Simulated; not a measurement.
# Se_F-Ge_Y (0) in a 64-atom cell of YF3 (Pnma), part 2 of 2

One charge state (0) of a complex in YF3 (Pnma), run in a cell of 64 host atoms with 1 F and 1 Y taken out and 1 Se and 1 Ge put in.

Plane-wave PAW DFT, PBEsol; relaxation and single points of a defect supercell.

So far: The starting structure; Geometry, PBEsol.

## (2) Geometry, PBEsol (continued)

Level of this step: plane-wave PAW DFT, PBEsol; relaxation of all atoms of a defect supercell.

Relaxation path:

```
step  energy less that of the first step (eV)  largest force component (eV/Å)
   1                                   0.0000                          7.1568
   2                                  -2.8080                          1.2953
   3                                  -3.4981                          1.0975
   4                                  -3.3279                          1.3819
   5                                  -3.8774                          0.4614
   6                                  -3.9306                          0.7207
   7                                  -4.0104                          0.3551
   8                                  -3.6218                          1.1223
   9                                  -4.0408                          0.1194
  10                                  -4.0448                          0.2300
  11                                  -4.0556                          0.1355
  12                                  -4.1148                          0.3076
  13                                  -4.1452                          0.6880
  14                                  -4.2641                          0.9069
  15                                  -4.4125                          0.3583
  16                                  -4.4012                          0.7160
  17                                  -4.4770                          0.1519
  18                                  -4.4897                          0.0431
  19                                  -4.4913                          0.0200
```

Relaxation steps 4, 8, 16 were tried and not accepted.

The atoms that moved most (Å, from the sites as typed, ahead of the random displacement, the mean shift of all atoms taken out):

```
atom      dx      dy      dz  length
 F58   0.306   0.559   0.541   0.836
Se51   0.267   0.632   0.326   0.760
Ge37   0.297  -0.406  -0.005   0.503
 F60  -0.280  -0.389  -0.130   0.496
 F63   0.391   0.014   0.181   0.431
 F47  -0.236   0.199   0.208   0.372
  Y8  -0.170  -0.017  -0.290   0.337
 F28   0.229   0.097  -0.209   0.325
```

The largest force component ends at 0.0200 eV/Å, within the tolerance of 0.02 eV/Å. The energy fell by 4.49 eV, counted from the randomly displaced start.

Neighbours of the ideal centre at the end:

```
atom  distance (Å)
Se51         0.972
Ge37         1.354
 F63         2.187
 F41         2.316
 F47         2.668
 F56         2.689
 F60         2.877
 F58         2.988
 F11         3.009
```

## (3) Levels and charges at this geometry

Defect states can disperse in a cell of this size, so the energy is taken again at a 2×2×2 shifted mesh, on the relaxed structure. This run also reports how far each state near the gap is spread.

The sampling is now a 2×2×2 shifted mesh.

Contents of q0.point/input.yaml:

```yaml
crystal:
  checkpoint: "../q0.relax_smeared.run"
  host: checkpoint
basis:
  ecutwfc: 420
  xc_grid: 2
hamiltonian:
  xc: pbesol
kpoints:
  mp_grid: { grid: [2, 2, 2], shift: [0.5, 0.5, 0.5] }
scf:
  occupations: { method: fermi_dirac, width: 0.01 }
  max_iter: 80
output:
  forces: true
  eigenvalues: true
  charged_corrections:
    epsilon: [2.82, 2.74, 2.68]
    static_epsilon: [10.04, 9.91, 15.72]
    defect_position: [0.402248, 0.347752, 0.66232]
  eigenstates: { localisation: true }
  populations: true
  band_densities: [{ bands: [v1, v1] }, { bands: [c1, c1] }]
  write_density: true
  write_potential: true
  volumetric_format: npy
checkpoint:
  read: "../q0.relax_smeared.run"
  write: "../q0.point.run"
  compress: false
  write_wavefunctions: false
  write_every: 100000
```

Launch:

```sh
$ dft run input.yaml --threads 4 --pin off --max-ram 6594MiB --backend cpu --events-out ev --progress --plain --runs-dir out
```

Numbers of over 12 decimals in the logs are rounded to 6 here.

What it wrote:

```text
[...]
crystal.checkpoint: the structure is that of <dir>, a `relax` run, at its step 19: its result, under pbesol at a charge of 0 e; 64 atoms read, 0 with a starting moment; crystal.structure_sha256 for this input is
[...]
Crystal: 64 atoms, lattice volume = 756.720 Å³
Basis set: ecut = 420 eV, 14795 PW (Γ), exchange–correlation on 128×128×120 points (8 copies of the dense FFT grid, shifted against one another)
Bands: 326, of which v1, the nominal top of the filled ones, is band 262 counted from 1 (261 counted from 0)
Symmetry: 1 space group operations
[...]
k-points: 4 of 8 (time reversal used)
[...]
Stability of the state it starts from, as read at its close in the unpolarized treatment: not read negative (Ritz values of 1 − χ₀K, real part plus size of imaginary part, from 1.1 to 1.4, by its mixing steps under no symmetry)
[...]
iter 1 solved again at ethr=7.85e-8 eV; its pass at ethr=3.10e-3 eV (dr2=4.11e-4 eV) is discarded
[...]
SCF iter   6: F=-104344.690891 eV  HF=-104344.690891 eV  |F-HF|=3.91e-9  |Δ(HF+E_count)|=   2.49e-8  Δρ=1.84e-6  dr2=1.67e-8  ethr=1.91e-11  ⟨swp⟩=8.5  Hψ=8383  notcnv=0
SCF 1 converged in 6 iterations: F = -104344.690891 eV  dr2 = 1.67e-8
[...]
SCF converged after 6 iterations
Free energy (F): -104344.690891 eV
[...]
Internal energy: -104344.690891 eV  (E = F + TS)
E sigma→0 (E₀):  -104344.690891 eV
Fermi energy:    9.637451 eV
[...]
--- Forces (eV/Å), atoms counted from 1 ---
  atom   1  Y     -0.00607830    -0.01073659    -0.01162323
  atom   2  Y     -0.00635514     0.00249832     0.00207648
  [... 8 atoms left out ...]
  atom  11  F     -0.00521070     0.01044466     0.00392161
  [... 25 atoms left out ...]
  atom  37  Ge    -0.00241045     0.00365672     0.01030592
  [... 3 atoms left out ...]
  atom  41  F     -0.00820640    -0.00102328    -0.01543099
  [... 1 atom left out ...]
  atom  43  F      0.01487201    -0.00045686     0.00194524
  [... 3 atoms left out ...]
  atom  47  F     -0.00126822     0.00021392     0.00285895
  [... 3 atoms left out ...]
  atom  51  Se     0.00743145     0.00821921    -0.01027622
  [... 4 atoms left out ...]
  atom  56  F     -0.00398749    -0.00574003    -0.00525902
  [... 1 atom left out ...]
  atom  58  F     -0.00394256     0.02207944     0.01779002
  [... 1 atom left out ...]
  atom  60  F     -0.01407210    -0.01076684     0.00545902
  [... 2 atoms left out ...]
  atom  63  F      0.00194882    -0.00557043    -0.00175620
  [... 1 atom left out ...]
  max |Σ_I F_I| component: 8.12e-6 eV/Å
--- Band table (eV) ---
[...]
[... further k-points left out ...]
--- Löwdin populations: 64 sites ---
  site symbol       q [e]
     0      Y      9.7372
     1      Y      9.6280
  [... 8 atoms left out ...]
    10      F      7.4241
  [... 25 atoms left out ...]
    36     Ge     12.6528
  [... 3 atoms left out ...]
    40      F      7.3996
  [... 1 atom left out ...]
    42      F      7.3827
  [... 3 atoms left out ...]
    46      F      7.4352
  [... 3 atoms left out ...]
    50     Se     16.1171
  [... 4 atoms left out ...]
    55      F      7.4319
  [... 1 atom left out ...]
    57      F      7.4479
  [... 1 atom left out ...]
    59      F      7.4185
  [... 2 atoms left out ...]
    62      F      7.4269
  [... 1 atom left out ...]
  spilling = 0.002774 (of n_electrons = 524.000000)
--- Band densities, each state counted as filled ---
  window                                       electrons  max residual (eV)  cut levels
  bands: [v1, v1]                               2.000000             2.3e-9           0
  bands: [c1, c1]                               2.000000             2.2e-4           0
```

Run time: 64 s. Hardware: 4 threads of Arm Neoverse V2, shared host; peak memory 4.3 GiB.

Under PBEsol at a 2×2×2 shifted mesh the largest force component on this structure is 0.04 eV/Å.

States next to the filling edge at the first k-point, on the run's own zero (eigenstates.tsv). The participation number counts the atoms that a state is spread over, of 64; bands count from 0.

```
spin  band  energy (eV)  occupation  participation  largest share on  share
both   256        5.816        2.00           11.4               F47   0.21
both   257        5.920        2.00            7.8               F47   0.29
both   258        5.967        2.00            8.3               F47   0.21
both   259        6.222        2.00            8.9              Se51   0.24
both   260        8.175        2.00            2.4              Se51   0.63
both   261        8.412        2.00            2.6              Se51   0.61
both   262       10.861        0.00            5.9              Ge37   0.30
both   263       13.326        0.00           14.3              Ge37   0.18
both   264       13.605        0.00           11.6                Y2   0.19
both   265       13.637        0.00            9.5               Y34   0.27
both   266       13.672        0.00           13.7               Y40   0.21
```

Under PBEsol at the first k-point of a 2×2×2 shifted mesh, the highest filled state is spread over 3 of 64 atoms, and the lowest empty one, 2.45 eV above it, is spread over 6 of 64 atoms.

Löwdin populations of the atoms near the centre, and their excess over far atoms of the same element, which can also hold differences between inequivalent host sites (the log counts sites from 0):

```
atom  distance from the centre (Å)  electrons  excess
Se51                          0.97     16.117       -
Ge37                          1.35     12.653       -
 F63                          2.19      7.427   0.003
 F41                          2.32      7.400  -0.025
 F47                          2.67      7.435   0.011
 F56                          2.69      7.432   0.008
 F60                          2.88      7.418  -0.006
 F58                          2.99      7.448   0.024
```

Smooth density of the highest filled band in the bc plane at fractional x = 0.402, through the centre, with atoms of Y and F and Ge and Se within 0.45 Å of it.

Ten even steps from '_' (-0.02 Å⁻³) to '@' (0.38 Å⁻³), each cell a mean:
```
____________________________________________________
________________________________..__________________
______________________________::::..________________
__________________________..----::__________________
__________________________..++++____________________
__________________......____....____________________
__________________..::--::..________________________
__________________..==****--..______________________
__________________..--%%@@**::______________________
______________......__::%%**::______________________
______________..----__..==--..______________________
______________..--==--......________________________
______________..::--::..____________________________
______________....::..______________________________
________________....________________________________
____________________________________________________
____________________________________________________
____________________________________________________
____________________________________________________
____________________________________________________
____________________________________________________
____________________________________________________
____________________________________________________
____________________________________________________
```
Columns run along b (9.3 Å), rows up along c (8.7 Å). Atoms in or near the plane, at fractional coordinates: Y at (0.30, 0.27), F at (0.55, 0.32), F at (0.86, 0.29), Ge at (0.26, 0.78), F at (0.12, 0.93), F at (0.71, 0.56), F at (0.58, 0.83), F at (0.87, 0.80), Se at (0.41, 0.58).

Smooth density of the lowest empty band in the bc plane at fractional x = 0.402, through the centre, with atoms of Y and F and Ge and Se within 0.45 Å of it.

Values in Å⁻³, 13 rows by 16 columns, each cell a mean:
```
0.02 0.06 0.14 0.01 0.03 0.03 0.01 0.00 0.00 0.00 0.00 0.00 0.00 0.00 0.00 0.00
0.00 0.02 0.12 0.09 0.23 0.16 0.04 0.00 0.00 0.00 0.00 0.00 0.00 0.00 0.00 0.00
0.00 0.00 0.04 0.14 0.07 0.18 0.04 0.00 0.00 0.00 0.00 0.00 0.00 0.00 0.00 0.00
0.00 0.00 0.02 0.07 0.07 0.04 0.03 0.02 0.00 0.00 0.00 0.00 0.00 0.00 0.00 0.00
0.00 0.00 0.00 0.00 0.01 0.12 0.16 0.05 0.00 0.00 0.00 0.00 0.00 0.00 0.00 0.00
0.00 0.00 0.00 0.00 0.02 0.08 0.02 0.05 0.04 0.01 0.00 0.00 0.00 0.00 0.00 0.00
0.00 0.00 0.00 0.00 0.00 0.01 0.06 0.12 0.06 0.01 0.00 0.00 0.00 0.00 0.00 0.00
0.00 0.00 0.00 0.00 0.00 0.01 0.04 0.03 0.01 0.01 0.00 0.00 0.00 0.00 0.00 0.00
0.00 0.00 0.00 0.00 0.00 0.01 0.01 0.00 0.10 0.04 0.00 0.00 0.00 0.00 0.00 0.00
0.00 0.00 0.00 0.00 0.00 0.01 0.00 0.00 0.01 0.02 0.00 0.00 0.00 0.00 0.00 0.00
0.00 0.00 0.00 0.00 0.01 0.00 0.00 0.00 0.00 0.00 0.00 0.00 0.00 0.00 0.00 0.00
0.00 0.00 0.00 0.00 0.00 0.00 0.00 0.00 0.00 0.00 0.00 0.00 0.00 0.00 0.00 0.00
0.01 0.02 0.00 0.00 0.00 0.00 0.00 0.00 0.00 0.00 0.00 0.00 0.00 0.00 0.00 0.00
```
Columns run along b (9.3 Å), rows up along c (8.7 Å). Atoms in or near the plane, at fractional coordinates: Y at (0.30, 0.27), F at (0.55, 0.32), F at (0.86, 0.29), Ge at (0.26, 0.78), F at (0.12, 0.93), F at (0.71, 0.56), F at (0.58, 0.83), F at (0.87, 0.80), Se at (0.41, 0.58).

Electrostatic potential energy in the bc plane at fractional x = 0.402, through the centre, with atoms of Y and F and Ge and Se within 0.45 Å of it. With pseudopotentials it is smooth inside the atoms' cores, unlike the true potential.

Ten even steps from '0' (-33 eV) to '9' (14 eV), each cell a mean:
```
87202899999999999999998777
87100788999999989999998888
98413666789999425999997899
99876422479997101899951279
99986200268998203899920059
99986200268999868999940169
99987422478899999989997899
99998766765579999989999999
89999988745557999888998888
88999998657756999624888767
78999999756656999413887545
78999999854457999756987434
78547999987789999999987656
87326998888999999999998877
99658876678885359999998889
99999752136871017999952389
99998620004871017999810059
99998610004786359999930179
99998730015899999989986799
99999865467999999989999999
89999988887899999757998888
89999999963599999414888767
78999999963599999535987656
78878999998999999989987656
```
Columns run along b (9.3 Å; values clipped at the 3rd and 97th percentile), rows up along c (8.7 Å). Atoms in or near the plane, at fractional coordinates: Y at (0.30, 0.27), F at (0.55, 0.32), F at (0.86, 0.29), Ge at (0.26, 0.78), F at (0.12, 0.93), F at (0.71, 0.56), F at (0.58, 0.83), F at (0.87, 0.80), Se at (0.41, 0.58).

## (4) Results

```
charge                                                                 : 0
total moment                                                           : none, the run has no spin polarisation
energy gained in the first finished relaxation of this state as set up : 4.49 eV, from the randomly displaced start
largest displacement from the ideal sites                              : 0.84 Å
atoms nearest to the centre                                            : Se 0.97, Ge 1.35, F 2.19, F 2.32, F 2.67, F 2.69 Å
highest filled state at the first k-point                              : spread over 3 of 64 atoms
lowest empty state at the first k-point                                : 2.45 eV above it, spread over 6 of 64 atoms
```

At charge 0 the cell relaxes by 4.49 eV from its start (a figure that depends in part on that start) in its first finished relaxation; after the last one (PBEsol) atoms stand up to 0.84 Å from the ideal sites; at the first k-point the highest filled state is spread over 3 of 64 atoms and the lowest empty one lies 2.45 eV above it. place-levels (PBEsol) holds charge 0 at 0 μB, and puts (+1/0) at 3.03 eV and (0/−1) at 4.21 eV above the valence top, with a gap of 7.89 eV. The energy fell by 4.491 eV from the randomly displaced start; against the sites as typed, F58 ends farthest off, by 0.84 Å, once the mean shift is taken out. Fixed occupations did not converge here, and a width of 0.01 eV did. Keep in mind: the images are only 8.7 Å apart; PBEsol makes the gap too small and tends to spread out bound carriers.

[Logs are printed without paths, hosts, clocks, repeated set-up lines and the standing remarks that a program may print on its own settings, such as how far it seeks lower states.]

[Hosts, paths, dates, database ids (printed as entryN), source tags and the programs' standing remarks are cut or masked in the printed files.]

[A defect's name tells the site on which it was built; relaxed atoms can leave that site.]

[For some hosts the program warned that the k-mesh of the response run may be too coarse for force constants and the static dielectric constant; such warnings are not shown here.]
